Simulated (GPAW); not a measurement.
# Near-edge structure at the Li K edge of LiTaO3 (R3c)

What does one-electron theory with a core hole give for the Li K edge of LiTaO3 (R3c)?

Calculated with GPAW 26.7.0; X-ray absorption from dipole matrix elements to empty bands, plane-wave PAW LDA, without spin-orbit coupling.

## 1. The starting structure

It takes space group R3c (No. 161, trigonal). Conventional cell: a = 5.154 Å, b = 5.154 Å, c = 13.783 Å, α = 90.00°, β = 90.00°, γ = 120.00°. Nearest to Ta lie 6 O at 1.91 to 2.07 Å. O has 2 Ta at 1.91 to 2.07 Å and 2 Li at 2.04 to 2.31 Å nearest. Nearest to Li lie 6 O at 2.04 to 2.31 Å. Farther neighbours and most contacts between anions are not listed.

Coordinates:

```
Ta O Li
1.0
     2.57700    1.48783    4.59433
    -2.57700    1.48783    4.59433
     0.00000   -2.97566    4.59433
Ta O Li
2 6 2
Direct
  0.49910 0.49910 0.49910
  0.99910 0.99910 0.99910
  0.13630 0.77357 0.38073
  0.77357 0.38073 0.13630
  0.38073 0.13630 0.77357
  0.88073 0.27357 0.63630
  0.63630 0.88073 0.27357
  0.27357 0.63630 0.88073
  0.21920 0.21920 0.21920
  0.71920 0.71920 0.71920
```

## 2. The field without a hole

A plain self-consistent run shows whether there is a gap, which decides the set-up of the core-hole run.

File scf.py:

```python
import numpy as np
from ase import Atoms
from ase.parallel import parprint, paropen
from gpaw import GPAW, PW, FermiDirac, Mixer, MixerDif, setup_paths
from gpaw.test import gen
setup_paths.insert(0, '.')
gen('Li', name='nch1s', xcname='LDA', corehole=(1, 0, 0), write_xml=True)
from gpaw.mpi import world
world.barrier()

atoms = Atoms('Ta2O6Li2',
    cell=[[2.577, 1.48783164, 4.59433333],
     [-2.577, 1.48783164, 4.59433333],
     [0, -2.97566329, 4.59433333]],
    scaled_positions=[[0.4991, 0.4991, 0.4991],
     [0.9991, 0.9991, 0.9991],
     [0.1363, 0.77357, 0.38073],
     [0.77357, 0.38073, 0.1363],
     [0.38073, 0.1363, 0.77357],
     [0.88073, 0.27357, 0.6363],
     [0.6363, 0.88073, 0.27357],
     [0.27357, 0.6363, 0.88073],
     [0.2192, 0.2192, 0.2192],
     [0.7192, 0.7192, 0.7192]],
    pbc=True)
atoms.calc = calc = GPAW(legacy_gpaw=True, mode=PW(500, force_complex_dtype=True), xc='LDA', setups={8: 'nch1s'},
    kpts={'size': (6, 6, 6), 'gamma': True}, occupations=FermiDirac(0.05),
    charge=0, mixer=Mixer(0.1, 5, 50), maxiter=150,
    convergence={'density': 0.0001, 'eigenstates': 1e-6}, txt='scf.txt')
energy = atoms.get_potential_energy() + calc.get_reference_energy()
ef = calc.get_fermi_level()
out = dict(energy=energy, fermi=ef, forces=atoms.get_forces().tolist())
parprint(f'all-electron energy {energy:.4f} eV, Fermi level {ef:.4f} eV')
ev = np.array([[calc.get_eigenvalues(k, s) for k in range(len(calc.get_ibz_k_points()))] for s in range(calc.get_number_of_spins())])
out['homo'], out['lumo'], out['counts'] = ev[ev < ef].max(), ev[ev > ef].min(), sorted(set((ev < ef).sum((0, 2)).tolist()))
out['filled'] = (ev[:, 0] < ef).sum(1).tolist()
import json
with paropen('out.json', 'w') as f:
    json.dump(out, f)
```

The run is started by

```bash
> OMP_NUM_THREADS=1 mpirun -n 4 gpaw python scf.py
```

Numbers of over 12 decimals in the logs are rounded to 6 here.

Log:

```text
Input parameters:
  convergence: {density: 0.0001,
                eigenstates: 1e-06}
  kpts: {gamma: True,
         size: (6, 6, 6)}
  maxiter: 150
  mixer: {backend: pulay,
          beta: 0.1,
          method: separate,
          nmaxold: 5,
          weight: 50}
  mode: {ecut: 500.0,
         force_complex_dtype: True,
         name: pw}
  occupations: {fixmagmom: False,
                name: fermi-dirac,
                width: 0.05}
  setups: {8: nch1s}

Initialize ...

[... PAW data sets ...]

Reference energy: -860411.305174  # eV

Spin-paired calculation

[... convergence settings ...]
Symmetries present (total): 1
  [... symmetry matrices ...]

216 k-points: 6 x 6 x 6 Monkhorst-Pack grid + [1/12,1/12,1/12]
112 k-points in the irreducible part of the Brillouin zone
       k-points in crystal coordinates                weights
   0:     0.00000000    0.00000000    0.00000000          1/216
   1:     0.00000000    0.00000000    0.16666667          2/216
   2:     0.00000000    0.00000000    0.33333333          2/216
   3:     0.00000000    0.00000000    0.50000000          1/216
   4:     0.00000000    0.16666667   -0.33333333          2/216
   5:     0.00000000    0.16666667   -0.16666667          2/216
   6:     0.00000000    0.16666667    0.00000000          2/216
   7:     0.00000000    0.16666667    0.16666667          2/216
   8:     0.00000000    0.16666667    0.33333333          2/216
   9:     0.00000000    0.16666667    0.50000000          2/216
          ...
 111:     0.50000000    0.50000000    0.50000000          1/216

Wave functions: Plane wave expansion
  Cutoff energy: 500.000 eV
  Number of coefficients (min, max): 2668, 2702
  Pulay-stress correction: 0.000000 eV/Ang^3 (de/decut=0.000000)
  Using FFTW library
  Wavefunction extrapolation:
    Improved wavefunction reuse through dual PAW basis

Occupation numbers: Fermi-Dirac:
  width: 0.0500  # eV

Eigensolver
   Davidson(niter=2)

Densities:
  Coarse grid: 30*30*30 grid
  Fine grid: 60*60*60 grid
  Total Charge: 0.000000

Density mixing:
  Method: separate
  Backend: pulay
  Linear mixing parameter: 0.1
  old densities: 5
  Width of damping distribution: 1.1
  Damping of long wavelength oscillations: 50

[... Hamiltonian set-up ...]
Number of atoms: 10
Number of atomic orbitals: 58
Number of bands in calculation: 43
Number of valence electrons: 64
Bands to converge: occupied

... initialized

Initializing position-dependent things.

Density initialized from atomic densities
Creating initial wave functions:
  43 bands from LCAO basis set

            Ta

            Li
           O
                O
         O
            Ta O
        O
             O

            Li

Atomic positions and initial magnetic moments

Positions:
   0 Ta    -0.000000   -0.000000    6.879095    ( 0.0000,  0.0000,  0.0000)
   1 Ta     0.000000   -0.000000   13.770595    ( 0.0000,  0.0000,  0.0000)
   2 O     -1.642245    0.220809    5.929447    ( 0.0000,  0.0000,  0.0000)
   3 O      1.012349    1.311821    5.929447    ( 0.0000,  0.0000,  0.0000)
   4 O      0.629896   -1.532630    5.929447    ( 0.0000,  0.0000,  0.0000)
   5 O      1.564651   -0.176010    8.226613    ( 0.0000,  0.0000,  0.0000)
   6 O     -0.629896    1.443033    8.226613    ( 0.0000,  0.0000,  0.0000)
   7 O     -0.934755   -1.267023    8.226613    ( 0.0000,  0.0000,  0.0000)
   8 Li    -0.000000   -0.000000    3.021234    ( 0.0000,  0.0000,  0.0000)
   9 Li    -0.000000   -0.000000    9.912734    ( 0.0000,  0.0000,  0.0000)

Unit cell:
           periodic     x           y           z      points  spacing
  1. axis:    yes    2.577000    1.487832    4.594333    30     0.1415
  2. axis:    yes   -2.577000    1.487832    4.594333    30     0.1415
  3. axis:    yes    0.000000   -2.975663    4.594333    30     0.1415

  Lengths:   5.473799   5.473799   5.473799
  Angles:   56.170950  56.170950  56.170950

Effective grid spacing dv^(1/3) = 0.1576

iter:   1   -97.733914
iter:   2   -92.188642   -0.77  -0.87
iter:   3   -87.285130   -0.22  -0.98
iter:   4   -87.566831   -1.63  -1.38
iter:   5   -87.132434   -1.51  -1.37
iter:   6   -87.198082   -1.63  -2.21
iter:   7   -87.252106   -2.36  -2.06
iter:   8   -87.120389   -2.28  -1.99
iter:   9   -87.120906   -3.30  -2.67
iter:  10   -87.120394c  -4.05  -2.72
iter:  11   -87.120202c  -4.76  -2.87
iter:  12   -87.120046c  -5.20  -2.94
iter:  13   -87.120520c  -5.15  -3.00
iter:  14   -87.119363c  -4.27  -3.02
iter:  15   -87.119193c  -4.80  -3.26
iter:  16   -87.119182c  -5.45  -3.50
iter:  17   -87.119171c  -5.58  -3.52
iter:  18   -87.119161c  -6.14c -3.91
iter:  19   -87.119161c  -7.43c -4.30c

Converged after 19 iterations.

Dipole moment: (0.000002, 0.000000, 1.942180) |e|*Ang

Energy contributions relative to reference atoms: (reference = -860411.305174)

Kinetic:        +57.115352
Potential:      -68.115803
External:        +0.000000
XC:             -76.129062
Entropy (-ST):   -0.000000
Local:           +0.010352
SIC:             +0.000000
--------------------------
Free energy:    -87.119161
Extrapolated:   -87.119161

Showing only first 2 kpts
 Kpt  Band  Eigenvalues  Occupancy
  0    30      4.05348    2.00000
  0    31      4.05348    2.00000
  0    32      7.80153    0.00000
  0    33      7.80153    0.00000

  1    30      3.91735    2.00000
  1    31      3.98741    2.00000
  1    32      7.93493    0.00000
  1    33      7.95980    0.00000

Fermi level: 5.47477

Gap: 3.738 eV
Transition (v -> c):
  (s=0, k=41, n=31, [0.17, 0.17, 0.17]) -> (s=0, k=0, n=32, [0.00, 0.00, 0.00])
Direct/indirect transitions are different
Direct gap: 3.748 eV
Transition at: (s=0, k=0, n=31, [0.00, 0.00, 0.00])

Forces in eV/Ang:
  0 Ta   -0.00002    0.00000    0.02248
  1 Ta    0.00003    0.00001    0.02410
  2 O     0.15877    0.13753    0.02615
  3 O     0.03974   -0.20625    0.02616
  4 O    -0.19847    0.06871    0.02612
  5 O    -0.00476   -0.16743    0.00063
  6 O     0.14736    0.07961    0.00061
  7 O    -0.14266    0.08784    0.00063
  8 Li    0.00001   -0.00000   -0.06768
  9 Li   -0.00001   -0.00000   -0.06631
Scalar-relativistic atomic LDA calculation for Li (Lithium, Z=3)
Core hole in 1s state (1s occupation: 2.0)
300 radial gridpoints.
|------------------------------------------------|
|------------------------------------------------|
[... the atom generator's iteration count ...]

Energy contributions:
-------------------------
Kinetic:       +7.239206
XC:            -1.652020
Potential:    -12.922674
-------------------------
Total:         -7.335488

state      eigenvalue         ekin         rmax
-----------------------------------------------
1s^2.0 :    -1.878344     3.502985        0.365
2s^1.0 :    -0.105610     0.233235        3.124
2p^0.0 :    -0.041382     0.137004        3.898
-----------------------------------------------
(units: Bohr and Hartree)

Generating PAW setup
Kinetic energy of the core from tauc = 7.006868
Cutoffs:
rc(s)=2.000
rc(p)=2.000
rc(d)=2.000
rc(vbar)=1.800
rc(comp)=2.000
rc(nct)=2.000

Kinetic energy of the core states: 7.005971
Charge: 0.0
Core electrons: 2.0
Valence electrons: 1.0
Pseudo-core charge: 0.168869
Shape function alpha=2.500
Pseudo-electron charge 1.164086
state    eigenvalue         norm
--------------------------------
2s(1) :    -0.105610     0.995217
*s    :     0.894390
2p(0) :    -0.041382     0.995581
*p    :     0.958618
*d    :     0.000000
--------------------------------

Diagonalizing with gridspacing h=0.050

state   all-electron     PAW
-------------------------------
2s:      -0.105610    -0.105589
2p:      -0.041382    -0.041286
*d:                    0.026692
*f:                    0.061621
-------------------------------
all-electron energy -860498.4243 eV, Fermi level 5.4748 eV
```

Wall time 88 s (4 MPI ranks of Intel Xeon Platinum 8488C (Sapphire Rapids), shared host); peak memory 0.33 GiB.

The mesh shows a gap of 3.74 eV, so the hole is first treated in a charged cell, without the excited electron.

## 3. Spectrum without a core hole, Li atom 9

This cheap baseline ignores the attraction of the hole: it shows the absorber's empty states as they are in the ground state. The data set with a hole of occupation 0 only carries the core orbital.

The absorber has 3 O at 2.04 Å and 3 O at 2.31 Å (strongly distorted octahedral, site symmetry 3).

File xas.py:

```python
import numpy as np
from ase import Atoms
from ase.parallel import parprint, paropen
from gpaw import GPAW, PW, FermiDirac, Mixer, MixerDif, setup_paths
from gpaw.test import gen
setup_paths.insert(0, '.')
gen('Li', name='nch1s', xcname='LDA', corehole=(1, 0, 0), write_xml=True)
from gpaw.mpi import world
world.barrier()

atoms = Atoms('Ta2O6Li2',
    cell=[[2.577, 1.48783164, 4.59433333],
     [-2.577, 1.48783164, 4.59433333],
     [0, -2.97566329, 4.59433333]],
    scaled_positions=[[0.4991, 0.4991, 0.4991],
     [0.9991, 0.9991, 0.9991],
     [0.1363, 0.77357, 0.38073],
     [0.77357, 0.38073, 0.1363],
     [0.38073, 0.1363, 0.77357],
     [0.88073, 0.27357, 0.6363],
     [0.6363, 0.88073, 0.27357],
     [0.27357, 0.6363, 0.88073],
     [0.2192, 0.2192, 0.2192],
     [0.7192, 0.7192, 0.7192]],
    pbc=True)
atoms.calc = calc = GPAW(legacy_gpaw=True, mode=PW(500, force_complex_dtype=True), xc='LDA', setups={8: 'nch1s'},
    kpts={'size': (6, 6, 6), 'gamma': True}, occupations=FermiDirac(0.02),
    charge=0, mixer=Mixer(0.1, 5, 50), maxiter=150,
    convergence={'density': 0.0001, 'eigenstates': 1e-6}, txt='scf.txt')
energy = atoms.get_potential_energy() + calc.get_reference_energy()
ef = calc.get_fermi_level()
out = dict(energy=energy, fermi=ef, forces=atoms.get_forces().tolist())
parprint(f'all-electron energy {energy:.4f} eV, Fermi level {ef:.4f} eV')
ev = np.array([[calc.get_eigenvalues(k, s) for k in range(len(calc.get_ibz_k_points()))] for s in range(calc.get_number_of_spins())])
out['homo'], out['lumo'], out['counts'] = ev[ev < ef].max(), ev[ev > ef].min(), sorted(set((ev < ef).sum((0, 2)).tolist()))
out['filled'] = (ev[:, 0] < ef).sum(1).tolist()

from ase.units import Ha
from gpaw.xas import dipole_matrix_elements
nb = int(calc.get_number_of_electrons() / 2) + 76
top, nb = nb, nb + 8 + nb // 12
nscf = calc.fixed_density(kpts={'size': (5, 5, 5), 'gamma': True}, nbands=nb,
    convergence={'bands': top, 'eigenstates': 5e-3}, maxiter=60, txt='nscf.txt')
cell = atoms.cell.array
ops = [cell.T @ U.T @ np.linalg.inv(cell.T) for U in nscf.wfs.kd.symmetry.op_scc]
filled = [32]  # bands filled in the ground state, by spin
E = np.arange(-25, 34, 0.1)
fwhm = np.interp(E, [4, 25], [0.9, 3.5])
Y, X, zero, highest = 0, 0, 1e9, 1e9
for spin in range(nscf.get_number_of_spins()):
    wfs = nscf.wfs
    mine = wfs.bd.get_slice()  # this rank's bands
    A = dipole_matrix_elements(wfs.setups[8])
    eps = np.zeros((wfs.kd.nibzkpts, nb))
    d = np.zeros((3, A.shape[1], wfs.kd.nibzkpts, nb), complex)
    for kpt in wfs.kpt_u:
        if kpt.s == spin and 8 in kpt.P_ani:
            eps[kpt.k, mine] = kpt.eps_n * Ha
            d[:, :, kpt.k, mine] = (kpt.weight * wfs.nspins / 2) ** 0.5 * np.inner(A, kpt.P_ani[8])
    world.sum(eps)
    world.sum(d)
    T = np.einsum('amkn,bmkn->abkn', d, d.conj()).real
    T = sum(np.einsum('ai,ijkn,bj->abkn', R, T, R) for R in ops) / len(ops)
    empty = np.ones_like(eps, bool) & (np.arange(nb) >= filled[spin])
    zero, highest = min(zero, eps[empty].min()), min(highest, eps[:, top - 1].min())
    lines = [(eps, T, empty)] if spin == 0 else lines + [(eps, T, empty)]
for eps, T, empty in lines:
    f = np.einsum('aakn->akn', T).reshape(3, -1)
    x = eps.ravel() - zero
    w = np.interp(x, E, fwhm) / 2.35482
    g = np.exp(-0.5 * ((E[:, None] - x) / w) ** 2) / (w * (2 * np.pi) ** 0.5)
    Y = Y + (f * empty.ravel()) @ g.T
    X = X + (f * ~empty.ravel()) @ g.T
out.update(E=E.round(2).tolist(), xas=Y.tolist(), xes=X.tolist(), zero=zero, valid=highest - zero, nk=len(eps), nb=nb)
for i in range(0, len(E), 10):
    parprint(f'{E[i]:7.2f}', *(f'{v:10.3e}' for v in Y[:, i]))
import json
with paropen('out.json', 'w') as f:
    json.dump(out, f)
```

The run is started by

```bash
> OMP_NUM_THREADS=1 mpirun -n 4 gpaw python xas.py
```

Log:

```text
Input parameters:
  convergence: {density: 0.0001,
                eigenstates: 1e-06}
  kpts: {gamma: True,
         size: (6, 6, 6)}
  maxiter: 150
  mixer: {backend: pulay,
          beta: 0.1,
          method: separate,
          nmaxold: 5,
          weight: 50}
  mode: {ecut: 500.0,
         force_complex_dtype: True,
         name: pw}
  occupations: {fixmagmom: False,
                name: fermi-dirac,
[...]
*p    :     0.958618
*d    :     0.000000
--------------------------------

Diagonalizing with gridspacing h=0.050

state   all-electron     PAW
-------------------------------
2s:      -0.105610    -0.105589
2p:      -0.041382    -0.041286
*d:                    0.026692
*f:                    0.061621
-------------------------------
all-electron energy -860498.4243 eV, Fermi level 5.4748 eV
[...]
32.00  1.311e-03  1.311e-03  1.921e-03
  33.00  1.347e-03  1.347e-03  1.964e-03
[key lines of the parts left out:]
Converged after 19 iterations.
Dipole moment: (0.000002, 0.000000, 1.942180) |e|*Ang
Free energy:    -87.119161
Fermi level: 5.47477
```

Elapsed: 2.3 min, on 4 MPI ranks; peak memory 0.53 GiB.

The Li K spectrum, Li atom 9, no core hole (energy from the lowest empty level; intensity scaled to a mean of 1 over the first 20 eV; polarised curves are means over the symmetry-equivalent atoms):

```tsv
E (eV)	isotropic	ε ⊥ c	ε ∥ c
-2.0	0.00	0.00	0.00
-1.5	0.00	0.00	0.00
-1.0	0.00	0.00	0.00
-0.5	0.00	0.00	0.00
0.0	0.02	0.03	0.02
0.5	0.06	0.06	0.05
1.0	0.08	0.08	0.06
1.5	0.11	0.13	0.05
2.0	0.11	0.14	0.03
2.5	0.05	0.07	0.02
3.0	0.01	0.02	0.01
3.5	0.03	0.03	0.04
4.0	0.13	0.11	0.16
4.5	0.31	0.27	0.38
5.0	0.43	0.35	0.58
5.5	0.48	0.35	0.74
6.0	0.67	0.40	1.20
6.5	0.95	0.56	1.75
7.0	1.08	0.73	1.78
7.5	1.15	0.91	1.63
8.0	1.48	1.31	1.81
8.5	2.06	1.95	2.27
9.0	2.61	2.59	2.66
9.5	2.73	2.82	2.53
10.0	2.23	2.42	1.86
10.5	1.52	1.68	1.20
11.0	1.09	1.18	0.92
11.5	1.02	1.08	0.91
12.0	1.12	1.19	0.99
12.5	1.22	1.31	1.05
13.0	1.28	1.38	1.08
13.5	1.31	1.41	1.11
14.0	1.33	1.43	1.14
14.5	1.37	1.49	1.14
15.0	1.42	1.58	1.11
15.5	1.45	1.64	1.06
16.0	1.43	1.63	1.03
16.5	1.37	1.54	1.03
17.0	1.27	1.38	1.06
17.5	1.15	1.20	1.07
18.0	1.02	1.02	1.04
18.5	0.90	0.86	0.97
19.0	0.79	0.74	0.88
19.5	0.70	0.66	0.78
20.0	0.64	0.61	0.69
20.5	0.60	0.59	0.61
21.0	0.57	0.58	0.56
21.5	0.57	0.59	0.52
22.0	0.57	0.60	0.50
22.5	0.57	0.62	0.49
23.0	0.58	0.62	0.48
23.5	0.57	0.62	0.47
24.0	0.56	0.61	0.46
24.5	0.54	0.59	0.44
25.0	0.52	0.57	0.43
25.5	0.50	0.54	0.42
26.0	0.48	0.50	0.42
26.5	0.46	0.47	0.44
27.0	0.44	0.43	0.46
27.5	0.43	0.39	0.49
28.0	0.42	0.36	0.52
28.5	0.41	0.34	0.55
29.0	0.40	0.33	0.56
29.5	0.40	0.32	0.56
30.0	0.39	0.32	0.54
30.5	0.38	0.32	0.52
31.0	0.38	0.32	0.50
31.5	0.37	0.32	0.48
32.0	0.37	0.32	0.47
```

Main maxima below 24 eV (height): 1.8 eV (0.11), 9.3 eV (2.75) and 15.6 eV (1.45). A K edge sees empty p states on the absorber.

The same matrix elements for filled bands give the Li K emission of Li atom 9 (ground-state approximation; energy from the lowest empty level, largest value 1):

```tsv
E (eV)	emission
-24.00	0.00
-23.25	0.00
-22.50	0.00
-21.75	0.00
-21.00	0.02
-20.25	0.15
-19.50	0.23
-18.75	0.11
-18.00	0.00
-17.25	0.00
-16.50	0.00
-15.75	0.00
-15.00	0.00
-14.25	0.00
-13.50	0.00
-12.75	0.00
-12.00	0.00
-11.25	0.00
-10.50	0.00
-9.75	0.00
-9.00	0.07
-8.25	0.45
-7.50	0.63
-6.75	0.77
-6.00	0.69
-5.25	0.67
-4.50	1.00
-3.75	0.45
-3.00	0.01
-2.25	0.00
-1.50	0.00
-0.75	0.00
0.00	0.00
0.75	0.00
1.50	0.00
2.25	0.00
3.00	0.00
```

Emission maxima: -19.4 eV (0.23), -6.6 eV (0.78) and -4.4 eV (1.00).

## 4. Reference energy of the cell

The photon energy needs a difference of total energies, so the cell and mesh of the coming hole run are first run without a hole.

This run holds the same structure in another cell (a 5.474 → 5.154 Å, b 5.474 → 5.154 Å, α 56.2 → 118.1°, β 56.2 → 118.1°, γ 56.2 → 60.0°).

Edit scf.py of step 2 so:

```diff
@@ -11,18 +11,18 @@
 atoms = Atoms('Ta2O6Li2',
-    cell=[[2.577, 1.48783164, 4.59433333],
-     [-2.577, 1.48783164, 4.59433333],
+    cell=[[2.577, 4.46349493, 0],
+     [-2.577, 4.46349493, 0],
      [0, -2.97566329, 4.59433333]],
-    scaled_positions=[[0.4991, 0.4991, 0.4991],
-     [0.9991, 0.9991, 0.9991],
-     [0.1363, 0.77357, 0.38073],
-     [0.77357, 0.38073, 0.1363],
-     [0.38073, 0.1363, 0.77357],
-     [0.88073, 0.27357, 0.6363],
-     [0.6363, 0.88073, 0.27357],
-     [0.27357, 0.6363, 0.88073],
-     [0.2192, 0.2192, 0.2192],
-     [0.7192, 0.7192, 0.7192]],
+    scaled_positions=[[0.4991, 0.4991, 0.4973],
+     [0.9991, 0.9991, 0.9973],
+     [0.1363, 0.77357, 0.2906],
+     [0.77357, 0.38073, 0.2906],
+     [0.38073, 0.1363, 0.2906],
+     [0.88073, 0.27357, 0.7906],
+     [0.6363, 0.88073, 0.7906],
+     [0.27357, 0.6363, 0.7906],
+     [0.2192, 0.2192, 0.6576],
+     [0.7192, 0.7192, 0.1576]],
     pbc=True)
 atoms.calc = calc = GPAW(legacy_gpaw=True, mode=PW(500, force_complex_dtype=True), xc='LDA', setups={8: 'nch1s'},
-    kpts={'size': (6, 6, 6), 'gamma': True}, occupations=FermiDirac(0.05),
+    kpts={'size': (4, 4, 4), 'gamma': True}, occupations=FermiDirac(0.02),
     charge=0, mixer=Mixer(0.1, 5, 50), maxiter=150,
```

The run is started by

```bash
> OMP_NUM_THREADS=1 mpirun -n 4 gpaw python scf.py
```

Log:

```text
Input parameters:
  convergence: {density: 0.0001,
                eigenstates: 1e-06}
  kpts: {gamma: True,
         size: (4, 4, 4)}
  maxiter: 150
  mixer: {backend: pulay,
          beta: 0.1,
          method: separate,
          nmaxold: 5,
          weight: 50}
  mode: {ecut: 500.0,
         force_complex_dtype: True,
         name: pw}
  occupations: {fixmagmom: False,
                name: fermi-dirac,
[...]
2s(1) :    -0.105610     0.995217
*s    :     0.894390
2p(0) :    -0.041382     0.995581
*p    :     0.958618
*d    :     0.000000
--------------------------------

Diagonalizing with gridspacing h=0.050

state   all-electron     PAW
-------------------------------
2s:      -0.105610    -0.105589
2p:      -0.041382    -0.041286
*d:                    0.026692
*f:                    0.061621
-------------------------------
all-electron energy -860498.4193 eV, Fermi level 5.4705 eV
[key lines of the parts left out:]
Converged after 18 iterations.
Dipole moment: (0.000010, 1.318297, -0.093223) |e|*Ang
Free energy:    -87.114102
Fermi level: 5.47051
```

Run time: 29 s. Hardware: 4 MPI ranks; peak memory 0.26 GiB.

Reference energy: -860498.419 eV with the cores included.

[end of part 1 of 2]

[Banner, clock and machine lines of the logs are left out without a mark of their own.]

[Logs are printed without paths, hosts, clocks, repeated set-up lines and the standing remarks that a program may print on its own settings, such as how far it seeks lower states.]

[Hosts, paths, dates, database ids (printed as entryN), source tags and the programs' standing remarks are cut or masked in the printed files.]

[Lists of maxima count a maximum above −3 eV only where it reaches 4 % of the highest in the window and stands out from its surroundings by 2 % of it (1.5 % where it reaches 55 %); shoulders and weaker maxima are passed over, and of the rest the first, up to two pre-edge ones and the few strongest are named.]
